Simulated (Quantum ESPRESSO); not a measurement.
# TaC (Fm-3m): phonons by level of theory, part 4 of 4

Wanted: the same phonon run on TaC (Fm-3m) at several levels.

Quantum ESPRESSO 7.5; DFT LDA, scalar-relativistic, plane waves, PseudoDojo norm-conserving pseudopotentials.

So far, highest optical zone-centre mode (no LO-TO term) (cm⁻¹): step 6 (modes with the sum rule) 576; step 10 (PBEsol PseudoDojo norm-conserving, cell volume +2.3 %) 562; step 15 (PBE PseudoDojo norm-conserving, cell volume +4.7 %) 540.

The database entry behind the starting cell differs from later determinations by our own check (0.1 to 0.3 % short, probably kX units), so it need not match the best structure at ambient conditions.

**18. Self-consistent run for the response, LDA, JTH PAW**

Level of this step: DFT LDA, scalar-relativistic, plane waves, JTH PAW pseudopotentials (Quantum ESPRESSO).

scf.in

```
&CONTROL
  calculation = 'scf'
  prefix      = 'x'
  outdir      = './tmp'
  pseudo_dir  = './pseudo'
  tprnfor     = .true.
  tstress     = .true.
/
&SYSTEM
  ibrav       = 2
  celldm(1)   = 8.33655365
  nat         = 2
  ntyp        = 2
  ecutwfc     = 50.0
  ecutrho     = 250.0
  occupations = 'smearing'
  smearing    = 'mv'
  degauss     = 0.02
/
&ELECTRONS
  conv_thr         = 1.0d-12
  mixing_beta      = 0.7
  electron_maxstep = 100
/
ATOMIC_SPECIES
 Ta    180.9479  Ta.upf
 C      12.0110  C.upf
ATOMIC_POSITIONS crystal
 Ta     0.000000000   0.000000000   0.000000000
 C      0.500000000   0.500000000   0.500000000
K_POINTS automatic
 16 16 16 0 0 0
```

The run is started by

```console
OMP_NUM_THREADS=1 mpirun -n 4 pw.x -nk 4 -in scf.in > scf.out
```

Log:

```text
[banners, grids, parts of the stress and lines that vanish by symmetry left out]
[banner, memory and clock lines left out]
Program PWSCF v.7.5

[...]
kinetic-energy cutoff     =      50.0000  Ry
     charge density cutoff     =     250.0000  Ry
     scf convergence threshold =      1.0E-12
[...]
Exchange-correlation= SLA PW NOGX NOGC
                           (   1   4   0   0   0   0   0)
[...]
48 Sym. Ops., with inversion, found
[...]
number of k points=   145  Marzari-Vanderbilt smearing, width (Ry)=  0.0200
[...]
End of self-consistent calculation
[...]
the Fermi energy is    20.0175 ev
!    total energy              =    -726.69206619 Ry
[...]
convergence has been achieved in  14 iterations
[...]
atom    1 type  1   force =     0.00000000   -0.00000000    0.00000000
     atom    2 type  2   force =     0.00000000    0.00000000   -0.00000000
     Total force =     0.000000     Total SCF correction =     0.000000
[...]
total   stress  (Ry/bohr**3)                   (kbar)     P=       -1.35
[...]
XML data file, charge density, pseudopotentials, collected wavefunctions
```

Run time: 11 s. Hardware: 4 MPI ranks of Arm Neoverse V2, shared host; 42 s of CPU time.

Numbers from this step:

```
pressure : -0.135 GPa
```

**19. Linear response at Γ, LDA, JTH PAW**

It starts from a fresh copy of the ground state of step 18.

ph.in

```
phonons
&INPUTPH
  prefix       = 'x'
  outdir       = './tmp'
  fildyn       = 'g.dyn'
  tr2_ph       = 1.0d-18
  alpha_mix(1) = 0.4
  nmix_ph      = 8
/
0.000000000000 0.000000000000 0.000000000000
```

The run is started by

```console
OMP_NUM_THREADS=1 mpirun -n 4 ph.x -nk 4 -in ph.in > ph.out
```

Log:

```text
[banners, grids, parts of the stress and lines that vanish by symmetry left out]
[banner, memory and clock lines left out]
Program PHONON v.7.5

[...]
Exchange-correlation= PW
                           (   1   4   0   0   0   0   0)
[...]
kinetic-energy cut-off    =      50.0000  Ry
     charge density cut-off    =     250.0000  Ry
     convergence threshold     =      1.0E-18
[...]
Exchange-correlation= PW
                           (   1   4   0   0   0   0   0)
[...]
q = (   0.0000000   0.0000000   0.0000000 )
     49 Sym.Ops. (with q -> -q+G )
     G cutoff =  440.1020  (   9721 G-vectors)     FFT grid: ( 30, 30, 30)
     G cutoff =  352.0816  (   6879 G-vectors)  smooth grid: ( 27, 27, 27)
     number of k points=   145  Marzari-Vanderbilt smearing, width (Ry)=  0.0200
[...]
Mode symmetry, O_h (m-3m)  point group:
[...]
Representation #   1 modes #   1   2   3
[...]
End of self-consistent calculation
     Convergence has been achieved
     Representation #   2 modes #   4   5   6
[...]
End of self-consistent calculation
     Convergence has been achieved
[...]
q = (    0.000000000   0.000000000   0.000000000 )
[...]
freq (    1) =       0.034056 [THz] =       1.135973 [cm-1]
     freq (    2) =       0.034056 [THz] =       1.135973 [cm-1]
     freq (    3) =       0.034056 [THz] =       1.135973 [cm-1]
     freq (    4) =      17.230621 [THz] =     574.751638 [cm-1]
     freq (    5) =      17.230621 [THz] =     574.751638 [cm-1]
     freq (    6) =      17.230621 [THz] =     574.751638 [cm-1]
[...]
Mode symmetry, O_h (m-3m)  point group:
     freq (   1-   3) =          1.1  [cm-1]   --> T_1u G_15  G_4- I
     freq (   4-   6) =        574.8  [cm-1]   --> T_1u G_15  G_4- I
```

The job ended after 2.1 min (4 MPI ranks).

This step gave:

```yaml
largest_acoustic_frequency_at_the_zone_centre_before_the_sum_rule: 1.14 cm⁻¹
highest_optical_zone_centre_mode_no_lo_to_term: 574.8 cm⁻¹
lowest_optical_zone_centre_mode: 574.8 cm⁻¹
```

The acoustic modes at Γ come out as far as 1.1 cm⁻¹ from zero, where they should vanish, a small numerical error.

**20. Modes with the sum rule, LDA, JTH PAW**

dynmat.in

```
&INPUT
  fildyn = 'g.dyn'
  asr    = 'simple'
  fileig = 'dynmat.eig'
/
```

The run is started by

```console
dynmat.x -in dynmat.in > dynmat.out
```

Log:

```text
[banner, memory and clock lines left out]
Program DYNMAT v.7.5

     Reading Dynamical Matrix from file g.dyn
     ...Force constants read
     ...epsilon and Z* not read (not found on file)
     A direction for q was not specified:TO-LO splitting will be absent

     Polarizability (A^3 units)
     multiply by 1.000000 for Clausius-Mossotti correction
         0.000000    0.000000    0.000000
         0.000000    0.000000    0.000000
         0.000000    0.000000    0.000000

     IR activities are in (D/A)^2/amu units

# mode   [cm-1]    [THz]      IR
    1     -0.00   -0.0000    0.0000
    2      0.00    0.0000    0.0000
    3      0.00    0.0000    0.0000
    4    574.73   17.2300    0.0000
    5    574.73   17.2300    0.0000
    6    574.73   17.2300    0.0000
```

The job ended after 0.46 s (1 thread).

Read from the output:

```
highest optical zone-centre mode (no LO-TO term) : 574.7 cm⁻¹
lowest optical zone-centre mode                  : 574.7 cm⁻¹
```

Unit eigenvectors of the mass-weighted matrix after the sum rule; no LO-TO term. Modes at Γ, with each element's share of the kinetic energy:

```tsv
mode	frequency (cm⁻¹)	symmetry	Ta %	C %
1	0.0	acoustic	94	6
2	0.0	acoustic	94	6
3	0.0	acoustic	94	6
4	574.7	T1u	6	94
5	574.7	T1u	6	94
6	574.7	T1u	6	94
```

With LDA and JTH PAW the highest optical mode lies at 575 cm⁻¹, -0.2 % from the first level, in a cell 0.4 % larger.

**21. All levels side by side**

Simple sum rule. Levels:

```tsv
functional	potentials	ecutwfc (Ry)	k mesh	volume (Å³/atom)	pressure (GPa)	gap (eV)	optical mode 1 (cm⁻¹)	optical mode 2 (cm⁻¹)	optical mode 3 (cm⁻¹)	mean ε∞	CPU time (s)
LDA	PseudoDojo norm-conserving	82	16x16x16	10.69	-0.05	0	575.7	575.7	575.7	–	849.3
PBEsol	PseudoDojo norm-conserving	82	16x16x16	10.94	-0.06	0	562.2	562.2	562.2	–	852.1
PBE	PseudoDojo norm-conserving	82	16x16x16	11.2	-0.05	0	540.1	540.1	540.1	–	869.2
LDA	JTH PAW	50	16x16x16	10.73	-0.14	0	574.7	574.7	574.7	–	541.1
```

**22. Results**

| Property | Result |
| --- | --- |
| space group after relaxation | Fm-3m |
| volume per atom | 10.7 Å³ |
| highest optical zone-centre mode (no LO-TO term) | 575.7 cm⁻¹ |
| imaginary optical modes at the zone centre, first level (no q mesh in this session) | none |
| highest listed optical mode, LDA with PseudoDojo NC | 575.7 cm⁻¹ |
| highest listed optical mode, PBEsol with PseudoDojo NC | 562.2 cm⁻¹ |
| highest listed optical mode, PBE with PseudoDojo NC | 540.1 cm⁻¹ |
| highest listed optical mode, LDA with JTH PAW | 574.7 cm⁻¹ |

What this shows: Counted from their means, the levels span 4.7 % in volume and 6.3 % in the highest listed mode. Levels with a larger cell give a softer mode. Left out of this account: PBE+D3(BJ) with GBRV ultrasoft, since its relaxed cell still carried stress; Wu-Cohen GGA with GBRV ultrasoft, since its relaxed cell still carried stress; vdW-DF-cx with GBRV ultrasoft, since its relaxed cell still carried stress. What is said of the levels holds for those shown. At the LDA level the optical modes of TaC (Fm-3m) at the zone centre lie at 576 cm⁻¹. These are harmonic frequencies at zero temperature: anharmonic shifts and linewidths and thermal expansion are left out. Spin-orbit coupling is left out, which can matter for the heavy elements here. In a metal the frequencies hang on the k mesh and the smearing, most of all near Kohn anomalies. The runs are without spin polarisation, although the cell has an odd electron count or an open d or f shell, so a magnetic state was not tested.

[Host names and launcher messages were left out of these logs when they were recorded.]

[Logs are printed without paths, hosts, clocks, repeated set-up lines and the standing remarks that a program may print on its own settings, such as how far it seeks lower states.]

[Hosts, paths, dates, database ids (printed as entryN), source tags and the programs' standing remarks are cut or masked in the printed files.]
